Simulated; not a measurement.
# Ba2HN: what the settings do to the optical spectrum, part 2 of 2

Aim: to see which settings the spectrum of Ba2HN depends on, and what each costs.

DFT, PBE, plane-wave PAW, default files, scalar-relativistic, independent-particle optical response without local fields.

So far. Step 4 (Hybrid HSE06): Against “base functional on a coarse mesh, 5×5×5”: ε∞ goes from 6.98 to 5.13 and the least direct gap goes from 1.37 to 2.26 eV, at 542 times that run's time. Step 5 (Functional LDA): ε∞ goes from 7.24 to 7.74, the least direct gap goes from 1.38 to 1.28 eV, the onset goes from 1.38 to 1.28 eV and the main peak goes from 3.09 to 2.32 eV, at about the same cost.

In doubt: masses and optical values from hybrid runs of this build are listed as unsure, which bears on optical spectra.

## Step 6: Functional r2SCAN (continued)

Level of this step: DFT, r2SCAN, plane-wave PAW, default files, scalar-relativistic, independent-particle optical response without local fields.

The Im ε, E ∥ x or y has structure finer than the step of the table below, so its rows give means over 0.5 eV, whole bins alone (the curve runs from 0 to 20 eV). Peaks (eV: height): base run 3.10: 7.30, 4.85: 6.75, 13.70: 3.20, 15.15: 2.66; functional r2SCAN 3.35: 6.33, 5.30: 5.99, 7.85: 3.72, 14.45: 3.05, 16.10: 2.54.

The runs together, line E ∥ x or y. The Im ε, E ∥ x or y by photon energy; means over each step:

| photon energy (eV) | base run | functional r2SCAN |
| --- | --- | --- |
| 0.5 | 0 | 0 |
| 1.0 | 0.00976 | 1.4e-5 |
| 1.5 | 1.07 | 0.211 |
| 2.0 | 3.98 | 2.11 |
| 2.5 | 6.89 | 5.44 |
| 3.0 | 6.90 | 5.96 |
| 3.5 | 5.72 | 5.44 |
| 4.0 | 5.10 | 4.75 |
| 4.5 | 5.24 | 3.82 |
| 5.0 | 6.18 | 5.04 |
| 5.5 | 4.87 | 5.57 |
| 6.0 | 4.03 | 4.41 |
| 6.5 | 3.06 | 3.51 |
| 7.0 | 3.29 | 2.86 |
| 7.5 | 3.29 | 3.23 |
| 8.0 | 2.58 | 3.27 |
| 8.5 | 1.76 | 2.42 |
| 9.0 | 1.60 | 1.67 |
| 9.5 | 2.04 | 1.44 |
| 10.0 | 1.27 | 1.84 |
| 10.5 | 0.739 | 1.49 |
| 11.0 | 0.461 | 0.787 |
| 11.5 | 0.641 | 0.484 |
| 12.0 | 0.823 | 0.394 |
| 12.5 | 0.700 | 0.677 |
| 13.0 | 0.620 | 0.841 |
| 13.5 | 2.59 | 0.580 |
| 14.0 | 2.65 | 1.48 |
| 14.5 | 1.91 | 2.85 |
| 15.0 | 2.32 | 2.18 |
| 15.5 | 2.51 | 1.77 |
| 16.0 | 2.28 | 2.46 |
| 16.5 | 2.11 | 2.32 |
| 17.0 | 1.91 | 2.24 |
| 17.5 | 1.89 | 1.91 |
| 18.0 | 1.97 | 1.79 |
| 18.5 | 2.10 | 1.86 |
| 19.0 | 2.14 | 1.97 |
| 19.5 | 1.75 | 2.05 |

ε∞ goes from 7.24 to 6.39, the least direct gap goes from 1.38 to 1.61 eV, the onset goes from 1.38 to 1.62 eV and the main peak goes from 3.09 to 3.34 eV, at 1.8 times the base run's time.

## Step 7: Static response with local fields, r2SCAN

A static field by perturbation theory: the induced potential is included, and the Born charges come with it.

This step: DFT, r2SCAN, plane-wave PAW, default files, scalar-relativistic, static field response by perturbation theory with local fields.

Contents of input.yaml:

```yaml
crystal:
  lattice:
    - [2.013, 1.1622060919, 6.831]
    - [-2.013, 1.1622060919, 6.831]
    - [0.0, -2.3244121838, 6.831]
  atoms:
    - { symbol: Ba, position: [0.75996, 0.75996, 0.75996] }
    - { symbol: Ba, position: [0.24004, 0.24004, 0.24004] }
    - { symbol: "N", position: [0.5, 0.5, 0.5] }
    - { symbol: H, position: [0.0, 0.0, 0.0] }
kpoints:
  mp_grid: { grid: [7, 7, 7] }
scf:
  occupations: { method: fixed }
hamiltonian:
  xc: r2scan
  pseudopotentials: { kind: paw }
dielectric: {}
```

Command:

```
$ dft run input.yaml --threads 4 --pin off --max-ram 8192MiB --backend cpu --events-out ev --progress --plain --runs-dir out
```

Numbers of over 12 decimals in the logs are rounded to 6 here.

Output:

```text
[...]
Crystal: 4 atoms, lattice volume = 95.888 Å³
Basis set: ecut = 500 eV, 2443 PW (Γ), exchange–correlation on 216×216×216 points (64 copies of the dense FFT grid, shifted against one another)
Bands: 17, of which v1, the nominal top of the filled ones, is band 13 counted from 1 (12 counted from 0)
[...]
k-points: 100 of 343 (irreducible under 2 space group operations, time reversal used)
[...]
SCF 1 converged in 9 iterations: F = -12332.344082 eV  dr2 = 9.69e-12
[...]
DFPT response loops at Γ: preconditioner auto → Resta (q_TF=auto, 2.195 Å⁻¹)  ε∞=6.5 (no band partly filled); β = 1.00, the filter's whole step (`scf.mixing.beta` (0.50) is not read by the response loops at its default; to damp them type it under 1.00, their step now; it binds the ground state too); Broyden in place of MSR1
[...]
Bands: 14, of which v1, the nominal top of the filled ones, is band 13 counted from 1 (12 counted from 0)
k-points: 60 of 512
[...]
SCF 1 converged in 3 iterations: F = -12332.335564 eV  dr2 = 3.90e-8
[...]
SCF converged after 9 iterations
Free energy (F): -12332.344082 eV
[...]
Fermi energy:    7.686042 eV
[...]
ε∞ (high-frequency dielectric tensor):
[...]
solved inside a basis spanned on kpoints, on 8×8×8 k-points, its susceptibility summed on 12×12×12: ε∞ is read to err by 2.1e-2, Z* by 1.6e-2 e (field_mesh: kpoints solves on kpoints); Z* is corrected for what the basis lacks
```

Run time: 2.3 min. Hardware: 4 threads of Intel Xeon Platinum 8488C (Sapphire Rapids), shared host; peak memory 3.1 GiB; 8.2 min of CPU time.

This step gave:

- electronic dielectric constant ε∞, mean over x, y and z (by symmetry where fewer were run): 6.079

ε∞ with local fields:

```
6.29 0.00 0.00
0.00 6.29 0.00
0.00 0.00 5.65
```

Diagonal elements. Born, by row:

| atom | Z*xx (e) | Z*yy (e) | Z*zz (e) |
| --- | --- | --- | --- |
| Ba1 | 2.722 | 2.722 | 2.052 |
| Ba2 | 2.722 | 2.722 | 2.052 |
| N3 | -4.134 | -4.134 | -2.533 |
| H4 | -1.31 | -1.31 | -1.57 |

The principal values of the ε∞ with local fields are 5.65, 6.29 and 6.29.

## Step 8: Runs side by side

Missteps, static runs and runs along another axis are left out of this table.

Times are for 4 threads of Intel Xeon Platinum 8488C (Sapphire Rapids), shared host. The runs compared:

| no. | run | electronic dielectric constant ε∞, mean over x, y and z (by symmetry where fewer were run) | least direct gap on the mesh (eV) | time | memory (GiB) |
| --- | --- | --- | --- | --- | --- |
| 1 | spectrum | 7.243 | 1.378 | 29 s | 1.4 |
| 2 | base functional on a coarse mesh, 5×5×5 (k not converged) | 6.975 | 1.375 | 1.8 s | 0.40 |
| 3 | hybrid HSE06 (k not converged) | 5.134 | 2.256 | 16 min | 1.8 |
| 4 | functional LDA | 7.737 | 1.280 | 32 s | 1.4 |
| 5 | functional r2SCAN | 6.385 | 1.605 | 52 s | 1.8 |

## Step 9: Outcome

```yaml
electronic_dielectric_constant_eps_infinity_mean_over_x_y_and_z_by_symmetry_where_fewer_were_run_independent_particles: 7.24
absorption_onset_first_axis_alpha_over_1e4_cm_minus1_or_the_direct_gap_if_that_lies_higher: 1.38 eV
main_peak_of_im_epsilon_first_axis: 3.09 eV
photocurrent_from_vertical_transitions_in_a_film_500_nm_thick_on_a_perfect_mirror_two_passes_am1p5g_no_front_reflection_all_carriers_collected: 32.6 mA/cm²
electronic_dielectric_constant_eps_infinity_mean_over_x_y_and_z_by_symmetry_where_fewer_were_run_static_response_with_local_fields_r2scan: 6.08
```

ε∞ moves most in “hybrid HSE06, against base functional on a coarse mesh, 5×5×5” (-26 %), “functional r2SCAN” (-12 %) and “functional LDA” (+7 %). Absorption passes 10⁴ cm⁻¹ from the direct gap on, 1.38 eV, in the infrared, so it absorbs across the visible. Across the runs of step 8 the electronic dielectric constant ε∞, mean over x, y and z (by symmetry where fewer were run) runs from 5.13 (hybrid HSE06 (k not converged)) to 7.74 (functional LDA), while the wall time spans a factor of 542. In the base spectrum excitons and phonon-assisted transitions are missing, and so are local fields; PBE gaps are as a rule too small, which pulls the onset down and ε∞ up. In the base run ε includes the program's bounded estimate of what the bands above those summed add. Spin-orbit coupling is left out although heavy atoms are present.

[Logs are printed without paths, hosts, clocks, repeated set-up lines and the standing remarks that a program may print on its own settings, such as how far it seeks lower states.]

[Hosts, paths, dates, database ids (printed as entryN), source tags and the programs' standing remarks are cut or masked in the printed files.]
